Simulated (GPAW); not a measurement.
**InP: what the settings do to the optical spectrum**

How far do the settings move the optical read-outs of InP?

Main program and level: GPAW 26.7.0; DFT, LDA, plane-wave PAW (GPAW data sets), scalar-relativistic, RPA, optical limit.

## Step 1: The starting structure

The structure is cubic, space group Fm-3m (No. 225). Conventional cell: a = 5.710 Å, b = 5.710 Å, c = 5.710 Å, α = 90.00°, β = 90.00°, γ = 90.00°. Nearest to In lie 6 P at 2.85 Å. Nearest to P lie 6 In at 2.85 Å. Farther neighbours are not listed.

## Step 2: Ground state

First the ground state: is it a metal or has it a gap?

This step: DFT, LDA, plane-wave PAW (GPAW data sets), scalar-relativistic, ground state (GPAW 26.7.0).

The input, gs.py:

```python
from ase import Atoms
from ase.dft.bandgap import bandgap
from gpaw import GPAW, PW, FermiDirac

atoms = Atoms(['In', 'P'],
              cell=[[0.000000000000, 2.855000000000, 2.855000000000],
                    [2.855000000000, 0.000000000000, 2.855000000000],
                    [2.855000000000, 2.855000000000, 0.000000000000]],
              scaled_positions=[[0.000000000000, 0.000000000000, 0.000000000000],
                                [0.500000000000, 0.500000000000, 0.500000000000]],
              pbc=[True, True, True])
atoms.calc = GPAW(mode=PW(400), xc='LDA', kpts={'size': (7, 7, 7), 'gamma': True},
                  occupations=FermiDirac(0.05), maxiter=150, txt='gs.txt')
print('energy (eV)', atoms.get_potential_energy())
print('Fermi level (eV)', atoms.calc.get_fermi_level())
print('valence electrons', atoms.calc.get_number_of_electrons())
print('gap (eV)', bandgap(atoms.calc, output=None)[0])
print('direct gap (eV)', bandgap(atoms.calc, direct=True, output=None)[0])
atoms.calc.write('gs.gpw')
```

On the command line:

```sh
$ OMP_NUM_THREADS=1 python gs.py
```

Numbers of over 12 decimals in the logs are rounded to 6 here.

The log of the run:

```text
__  _  _
 | _ |_)|_||  |
 |__||  | ||/\| - 26.7.0

Versions:
  Python: 3.12.14
  ASE:    3.29.0
  Numpy:  2.5.5
  Scipy:  1.18.1
  Libxc:  7.0.0

Input parameters:
  mode=PW(ecut=400.0),
  kpts=MonkhorstPack(size=(7, 7, 7), gamma=True),
  maxiter=150,
  occupations=Occupations(name='fermi-dirac', width=0.05, fixmagmom=False),
  xc=XC(name='LDA')

Diagonalizing LCAO Hamiltonian
Converting LCAO to pw mode

[...]
| band index |      eig [eV] | occ [0-2] |
|          0 |        -8.507 |     2.000 |
|        ... |               |           |
|          2 |        -8.484 |     2.000 |
|          3 |        -8.484 |     2.000 |
[...]
|         11 |        13.135 |     0.000 |
|         12 |        13.135 |     0.000 |

No gap
No difference between direct/indirect transitions

--- standard output ---
energy (eV) -9.159953
Fermi level (eV) 5.473612
valence electrons 18.0
gap (eV) 0.0
direct gap (eV) 0.0
[key lines of the parts left out:]
Converged in 8 steps
Free energy:      -9.163647
dipole moment: (-19.291697, -19.291697, -19.291697)  # |e|*Ang
```

The job ended after 3.8 s (1 thread of Intel Xeon Platinum 8488C (Sapphire Rapids), shared host; peak memory 0.13 GiB).

Read-outs, printed or worked out from the files:

- energy: -9.160 eV
- Fermi energy: 5.474 eV
- electrons: 18

There are states at the Fermi level within the smearing, so the occupations stay smeared and the carriers get a Drude term.

## Step 3: Bands for the response

At the fixed density, many empty bands are solved on the mesh of the response, since the spectrum sums over them.

This step: DFT, LDA, plane-wave PAW (GPAW data sets), scalar-relativistic, bands at fixed density (GPAW 26.7.0).

The input, nscf.py:

```python
from ase.dft.bandgap import bandgap
from gpaw import GPAW, FermiDirac

calc = GPAW('gs.gpw').fixed_density(kpts={'size': (16, 16, 16), 'gamma': True}, nbands=39, convergence={'bands': 33},
                                    occupations=FermiDirac(0.05), txt='nscf.txt')
print('gap (eV)', bandgap(calc, output=None)[0])
print('direct gap (eV)', bandgap(calc, direct=True, output=None)[0])
print('top band over the Fermi level (eV)', min(calc.get_eigenvalues(kpt=k)[32] for k in range(len(calc.get_ibz_k_points()))) - calc.get_fermi_level())
calc.write('full.gpw', mode='all')
```

On the command line:

```sh
$ OMP_NUM_THREADS=1 python nscf.py
```

The log of the run:

```text
Diagonalizing LCAO Hamiltonian
Converting LCAO to pw mode
convergence criteria:
- Maximum integral of absolute [eigenst]ate change: 4e-08 eV^2 / valence electron
maximum number of iterations: 150

SCF iterations
|iter     |      energy | eigst |  dens |
|iter:   1||             | +3.31 |       |
|iter:   2||             | +1.77 |       |
|iter:   3||             | +0.64 |       |
[...]
|iter:  16||             | -6.79 |       |
|iter:  17||             | -7.23 |       |
|iter:  18||             | -7.73c|       |
SCF steps: 18
  __  _  _
 | _ |_)|_||  |
 |__||  | ||/\| - 26.7.0

Versions:
  Python: 3.12.14
  ASE:    3.29.0
  Numpy:  2.5.5
  Scipy:  1.18.1
  Libxc:  7.0.0

Input parameters:
  mode=PW(ecut=400.0),
  convergence={'bands': 33},
  gpts=array([20, 20, 20]),
  kpts=MonkhorstPack(size=(16, 16, 16), gamma=True),
  maxiter=150,
  nbands=39,
  occupations=Occupations(name='fermi-dirac', width=0.05, fixmagmom=False),
  parallel={},
  xc=XC(name='LDA')

--- standard output ---
gap (eV) 0.0
direct gap (eV) 0.0
top band over the Fermi level (eV) 27.079258
```

Wall time 78 s (1 thread); peak memory 0.24 GiB.

## Step 4: Dielectric function, RPA

Local fields let the induced charge screen the field inside the cell, which as a rule lowers ε, most along directions where the density is uneven.

This step: DFT, LDA, plane-wave PAW (GPAW data sets), scalar-relativistic, RPA, optical limit (GPAW 26.7.0).

The input, df.py:

```python
from gpaw.response.df import DielectricFunction

df = DielectricFunction('full.gpw', frequencies={'type': 'nonlinear', 'domega0': 0.03, 'omega2': 8},
                        ecut=50,
                        eta=0.1,
                        nbands=33,
                        rate=0.1,
                        txt='df.txt')
for direction in ['x']:
    df.get_dielectric_function(xc='RPA', direction=direction, filename=f'df_{direction}.csv')
```

On the command line:

```sh
$ OMP_NUM_THREADS=1 python df.py
```

The log of the run:

```text
Using integrator: PointIntegrator
NonLinearFrequencyDescriptor(from 0.000 to 49.845 eV, 465 points)
Nonperiodic BCs:  [False False False]
Using integrator: PointIntegrator
NonLinearFrequencyDescriptor(from 0.000 to 49.845 eV, 465 points)
Nonperiodic BCs:  [False False False]
Using integrator: PointIntegrator

Calculating chi0 body with:
    Ground state adapter containing:
    Number of spins: 1
    Number of kpoints: 4096
    Number of irreducible kpoints: 145
    Number of completely occupied states: 6
    Number of partially occupied states: 10

[...]
Integral kind: spectral function wings

Calculating drude chi0 with:
    Number of frequency points:465
    Plasma frequency decay rate: 0.1 eV

    Ground state adapter containing:
    Number of spins: 1
    Number of kpoints: 4096
    Number of irreducible kpoints: 145
    Number of completely occupied states: 6
    Number of partially occupied states: 10

Symmetries of q_c:
    Direct symmetries (Uq -> q): 48
    Indirect symmetries (TUq -> q): 0
In total 48 allowed symmetries.

145 groups of equivalent kpoints. 96.4599609375% reduction.

Integral kind: intraband
Plasma frequency:
[[6.15-0.j 0.  -0.j 0.  +0.j]
 [0.  -0.j 6.15-0.j 0.  +0.j]
 [0.  +0.j 0.  +0.j 6.15-0.j]]
```

Run time: 13 s. Hardware: 1 thread; peak memory 0.24 GiB.

Read-outs, printed or worked out from the files:

* main peak of the optical conductivity above 1 eV, first axis: 2.560 eV
* centre of weight of the strongest loss peak in the window: 14.56 eV

The Im ε, E ∥ x by photon energy; read off at these points:

| photon energy (eV) | Im ε, E ∥ x |
| --- | --- |
| 0.5 | 59.6 |
| 1.0 | 11.1 |
| 1.5 | 18.7 |
| 2.0 | 30.1 |
| 2.5 | 35.6 |
| 3.0 | 12.6 |
| 3.5 | 10.3 |
| 4.0 | 5.84 |
| 4.5 | 5.16 |
| 5.0 | 4.85 |
| 5.5 | 3.19 |
| 6.0 | 3.09 |
| 6.5 | 4.90 |
| 7.0 | 2.86 |
| 7.5 | 2.36 |
| 8.0 | 1.98 |
| 8.5 | 1.67 |
| 9.0 | 1.31 |
| 9.5 | 1.09 |
| 10.0 | 1.04 |
| 10.5 | 0.853 |
| 11.0 | 0.786 |
| 11.5 | 0.744 |
| 12.0 | 0.606 |
| 12.5 | 0.519 |
| 13.0 | 0.441 |
| 13.5 | 0.304 |
| 14.0 | 0.357 |
| 14.5 | 0.295 |
| 15.0 | 0.288 |
| 15.5 | 0.324 |
| 16.0 | 0.257 |
| 16.5 | 0.303 |
| 17.0 | 0.327 |
| 17.5 | 0.410 |
| 18.0 | 0.402 |
| 18.5 | 0.381 |
| 19.0 | 0.336 |
| 19.5 | 0.374 |

The Im ε, E ∥ x has a distinct peak at 2.55 eV. 

## Step 5: Local-field cutoff, 130 eV

Local fields come from the short-wavelength part of the response; the cutoff sets how many plane waves describe it.

Edit df.py of step 4 so:

```diff
@@ -3,3 +3,3 @@
 df = DielectricFunction('full.gpw', frequencies={'type': 'nonlinear', 'domega0': 0.03, 'omega2': 8},
-                        ecut=50,
+                        ecut=130,
                         eta=0.1,
```

On the command line:

```sh
$ OMP_NUM_THREADS=1 python df.py
```

The log of the run:

```text
Using integrator: PointIntegrator
NonLinearFrequencyDescriptor(from 0.000 to 49.845 eV, 465 points)
Nonperiodic BCs:  [False False False]
Using integrator: PointIntegrator
NonLinearFrequencyDescriptor(from 0.000 to 49.845 eV, 465 points)
Nonperiodic BCs:  [False False False]
Using integrator: PointIntegrator

Calculating chi0 body with:
    Ground state adapter containing:
    Number of spins: 1
    Number of kpoints: 4096
    Number of irreducible kpoints: 145
    Number of completely occupied states: 6
    Number of partially occupied states: 10

[...]
Integral kind: spectral function wings

Calculating drude chi0 with:
    Number of frequency points:465
    Plasma frequency decay rate: 0.1 eV

    Ground state adapter containing:
    Number of spins: 1
    Number of kpoints: 4096
    Number of irreducible kpoints: 145
    Number of completely occupied states: 6
    Number of partially occupied states: 10

Symmetries of q_c:
    Direct symmetries (Uq -> q): 48
    Indirect symmetries (TUq -> q): 0
In total 48 allowed symmetries.

145 groups of equivalent kpoints. 96.4599609375% reduction.

Integral kind: intraband
Plasma frequency:
[[6.15-0.j 0.  -0.j 0.  +0.j]
 [0.  -0.j 6.15-0.j 0.  +0.j]
 [0.  +0.j 0.  +0.j 6.15-0.j]]
```

Elapsed: 21 s, on 1 thread; peak memory 0.83 GiB.

Numbers from this step:

| Quantity | Value |
| --- | --- |
| main peak of the optical conductivity above 1 eV, first axis | 2.562 eV |
| centre of weight of the strongest loss peak in the window | 14.59 eV |

The runs together. Im ε against photon energy; read off at these points:

| photon energy (eV) | base run | local-field cutoff, 130 eV |
| --- | --- | --- |
| 0.5 | 59.6 | 59.6 |
| 1.0 | 11.1 | 11.1 |
| 1.5 | 18.7 | 18.5 |
| 2.0 | 30.1 | 29.8 |
| 2.5 | 35.6 | 35.3 |
| 3.0 | 12.6 | 12.5 |
| 3.5 | 10.3 | 10.3 |
| 4.0 | 5.84 | 5.88 |
| 4.5 | 5.16 | 5.19 |
| 5.0 | 4.85 | 4.92 |
| 5.5 | 3.19 | 3.20 |
| 6.0 | 3.09 | 3.09 |
| 6.5 | 4.90 | 4.92 |
| 7.0 | 2.86 | 2.86 |
| 7.5 | 2.36 | 2.36 |
| 8.0 | 1.98 | 1.99 |
| 8.5 | 1.67 | 1.67 |
| 9.0 | 1.31 | 1.31 |
| 9.5 | 1.09 | 1.09 |
| 10.0 | 1.04 | 1.04 |
| 10.5 | 0.853 | 0.856 |
| 11.0 | 0.786 | 0.790 |
| 11.5 | 0.744 | 0.745 |
| 12.0 | 0.606 | 0.614 |
| 12.5 | 0.519 | 0.524 |
| 13.0 | 0.441 | 0.446 |
| 13.5 | 0.304 | 0.306 |
| 14.0 | 0.357 | 0.357 |
| 14.5 | 0.295 | 0.294 |
| 15.0 | 0.288 | 0.287 |
| 15.5 | 0.324 | 0.322 |
| 16.0 | 0.257 | 0.255 |
| 16.5 | 0.303 | 0.299 |
| 17.0 | 0.327 | 0.316 |
| 17.5 | 0.410 | 0.395 |
| 18.0 | 0.402 | 0.386 |
| 18.5 | 0.381 | 0.371 |
| 19.0 | 0.336 | 0.332 |
| 19.5 | 0.374 | 0.364 |

The conductivity's main peak above 1 eV stays at 2.56 eV and the centre of weight of the strongest loss peak stays at 14.6 eV, at about the same cost with the bands' step included (this step alone took 21 s, against 13 s).

The Im ε (base run) has a distinct peak at 2.55 eV. 

## Step 6: Another setting tried

In this try the input is made faulty on purpose, to show what that does.

Edit df.py of step 5 so:

```diff
@@ -3,3 +3,3 @@
 df = DielectricFunction('full.gpw', frequencies={'type': 'nonlinear', 'domega0': 0.03, 'omega2': 8},
-                        ecut=130,
+                        ecut=1,
                         eta=0.1,
```

On the command line:

```sh
$ OMP_NUM_THREADS=1 python df.py
```

The log of the run:

```text
Using integrator: PointIntegrator
NonLinearFrequencyDescriptor(from 0.000 to 49.845 eV, 465 points)
Nonperiodic BCs:  [False False False]
Using integrator: PointIntegrator
NonLinearFrequencyDescriptor(from 0.000 to 49.845 eV, 465 points)
Nonperiodic BCs:  [False False False]
Using integrator: PointIntegrator

Calculating chi0 body with:
    Ground state adapter containing:
    Number of spins: 1
    Number of kpoints: 4096
    Number of irreducible kpoints: 145
    Number of completely occupied states: 6
    Number of partially occupied states: 10

    Linear response parametrization:
    q_c: [0.0, 0.0, 0.0]
    Number of frequency points: 465
    Planewave cutoff: 1.0
    Number of bands: 33
    Number of planewaves: 1
    Broadening (eta): 0.1

Integrating chi0 body.

Symmetries of q_c:
    Direct symmetries (Uq -> q): 48
    Indirect symmetries (TUq -> q): 0
In total 48 allowed symmetries.

145 groups of equivalent kpoints. 96.4599609375% reduction.

Integral kind: spectral function

Calculating chi0 optical extensions with:
    Ground state adapter containing:
    Number of spins: 1
    Number of kpoints: 4096
    Number of irreducible kpoints: 145
    Number of completely occupied states: 6
    Number of partially occupied states: 10

    Linear response parametrization:
    Number of frequency points: 465
    Planewave cutoff: 1.0
    Number of bands: 33
    Number of planewaves: 1
    Broadening (eta): 0.1
Integrating chi0 head and wings.

Symmetries of q_c:
    Direct symmetries (Uq -> q): 48
    Indirect symmetries (TUq -> q): 0
In total 48 allowed symmetries.

145 groups of equivalent kpoints. 96.4599609375% reduction.

Integral kind: spectral function wings

Calculating drude chi0 with:
    Number of frequency points:465
    Plasma frequency decay rate: 0.1 eV

    Ground state adapter containing:
    Number of spins: 1
    Number of kpoints: 4096
    Number of irreducible kpoints: 145
    Number of completely occupied states: 6
    Number of partially occupied states: 10

Symmetries of q_c:
    Direct symmetries (Uq -> q): 48
    Indirect symmetries (TUq -> q): 0
In total 48 allowed symmetries.

145 groups of equivalent kpoints. 96.4599609375% reduction.

Integral kind: intraband
Plasma frequency:
[[6.15-0.j 0.  -0.j 0.  +0.j]
 [0.  -0.j 6.15-0.j 0.  +0.j]
 [0.  +0.j 0.  +0.j 6.15-0.j]]
```

It took 14 s on 1 thread; peak memory 0.23 GiB.

The run finished. A setting was moved off its sound value on purpose, so it serves as a test and not as the result.

The fault put into the input: a local-field cutoff so low that hardly any G vector is left.

The cure is to go back to the base run's input.

The conductivity's main peak above 1 eV goes from 2.56 to 2.54 eV and the centre of weight of the strongest loss peak goes from 14.6 to 14.8 eV, at about the same cost with the bands' step included (this step alone took 14 s, against 13 s).

The runs together. The Im ε by photon energy; read off at these points:

| photon energy (eV) | sound run | this run |
| --- | --- | --- |
| 1.0 | 11.1 | 11.2 |
| 2.0 | 30.1 | 33.6 |
| 2.5 | 35.6 | 38.1 |
| 3.0 | 12.6 | 12.7 |
| 4.0 | 5.84 | 5.98 |
| 5.0 | 4.85 | 4.99 |
| 6.0 | 3.09 | 3.99 |
| 7.0 | 2.86 | 3.03 |
| 8.0 | 1.98 | 2.11 |
| 9.0 | 1.31 | 1.49 |
| 10.0 | 1.04 | 1.13 |
| 11.0 | 0.786 | 0.735 |
| 12.0 | 0.606 | 0.465 |
| 13.0 | 0.441 | 0.316 |
| 14.0 | 0.357 | 0.285 |
| 15.0 | 0.288 | 0.269 |
| 16.0 | 0.257 | 0.244 |
| 17.0 | 0.327 | 0.233 |
| 18.0 | 0.402 | 0.386 |
| 19.0 | 0.336 | 0.283 |

## Step 7: Broadening, 0.5 eV

Only the lines' width or shape changes, not the transitions.

Edit df.py of step 6 so:

```diff
@@ -3,4 +3,4 @@
 df = DielectricFunction('full.gpw', frequencies={'type': 'nonlinear', 'domega0': 0.03, 'omega2': 8},
-                        ecut=1,
-                        eta=0.1,
+                        ecut=50,
+                        eta=0.5,
                         nbands=33,
```

On the command line:

```sh
$ OMP_NUM_THREADS=1 python df.py
```

The log of the run:

```text
Using integrator: PointIntegrator
NonLinearFrequencyDescriptor(from 0.000 to 49.845 eV, 465 points)
Nonperiodic BCs:  [False False False]
Using integrator: PointIntegrator
NonLinearFrequencyDescriptor(from 0.000 to 49.845 eV, 465 points)
Nonperiodic BCs:  [False False False]
Using integrator: PointIntegrator

Calculating chi0 body with:
    Ground state adapter containing:
    Number of spins: 1
    Number of kpoints: 4096
    Number of irreducible kpoints: 145
    Number of completely occupied states: 6
    Number of partially occupied states: 10

[...]
Integral kind: spectral function wings

Calculating drude chi0 with:
    Number of frequency points:465
    Plasma frequency decay rate: 0.1 eV

    Ground state adapter containing:
    Number of spins: 1
    Number of kpoints: 4096
    Number of irreducible kpoints: 145
    Number of completely occupied states: 6
    Number of partially occupied states: 10

Symmetries of q_c:
    Direct symmetries (Uq -> q): 48
    Indirect symmetries (TUq -> q): 0
In total 48 allowed symmetries.

145 groups of equivalent kpoints. 96.4599609375% reduction.

Integral kind: intraband
Plasma frequency:
[[6.15-0.j 0.  -0.j 0.  +0.j]
 [0.  -0.j 6.15-0.j 0.  +0.j]
 [0.  +0.j 0.  +0.j 6.15-0.j]]
```

Run time: 14 s. Hardware: 1 thread; peak memory 0.24 GiB.

Read-outs, printed or worked out from the files:

```
main peak of the optical conductivity above 1 eV, first axis : 2.524 eV
centre of weight of the strongest loss peak in the window    : 14.66 eV
```

The runs together. The Im ε by photon energy; read off at these points:

| photon energy (eV) | base run | broadening, 0.5 eV |
| --- | --- | --- |
| 0.50 | 59.6 | 60.3 |
| 1.00 | 11.1 | 14.3 |
| 1.50 | 18.7 | 15.5 |
| 2.00 | 30.1 | 20.5 |
| 2.28 | 32.3 | 21.5 |
| 2.50 | 35.6 | 20.7 |
| 3.00 | 12.6 | 14.8 |
| 3.50 | 10.3 | 10.5 |
| 4.00 | 5.84 | 7.40 |
| 4.50 | 5.16 | 5.86 |
| 5.00 | 4.85 | 4.90 |
| 5.50 | 3.19 | 3.93 |
| 6.00 | 3.09 | 3.70 |
| 6.50 | 4.90 | 3.77 |
| 7.00 | 2.86 | 3.10 |
| 7.50 | 2.36 | 2.52 |
| 8.00 | 1.98 | 2.10 |
| 8.50 | 1.67 | 1.75 |
| 9.00 | 1.31 | 1.49 |
| 9.50 | 1.09 | 1.28 |
| 10.00 | 1.04 | 1.12 |
| 10.50 | 0.853 | 0.975 |
| 11.00 | 0.786 | 0.868 |
| 11.50 | 0.744 | 0.772 |
| 12.00 | 0.606 | 0.666 |
| 12.50 | 0.519 | 0.578 |
| 13.00 | 0.441 | 0.494 |
| 13.50 | 0.304 | 0.426 |
| 14.00 | 0.357 | 0.397 |
| 14.50 | 0.295 | 0.368 |
| 15.00 | 0.288 | 0.354 |
| 15.50 | 0.324 | 0.346 |
| 16.00 | 0.257 | 0.331 |
| 16.50 | 0.303 | 0.337 |
| 17.00 | 0.327 | 0.357 |
| 17.50 | 0.410 | 0.385 |
| 18.00 | 0.402 | 0.392 |
| 18.50 | 0.381 | 0.378 |
| 19.00 | 0.336 | 0.354 |
| 19.50 | 0.374 | 0.343 |

The conductivity's main peak above 1 eV goes from 2.56 to 2.52 eV and the centre of weight of the strongest loss peak goes from 14.6 to 14.7 eV, at about the same cost with the bands' step included (this step alone took 14 s, against 13 s).

The Im ε (base run) has a distinct peak at 2.55 eV. 

[end of part 1 of 2]

[Machine, clock and banner lines and Python warnings are left out of the logs.]

[Logs are printed without paths, hosts, clocks, repeated set-up lines and the standing remarks that a program may print on its own settings, such as how far it seeks lower states.]

[Hosts, paths, dates, database ids (printed as entryN), source tags and the programs' standing remarks are cut or masked in the printed files.]
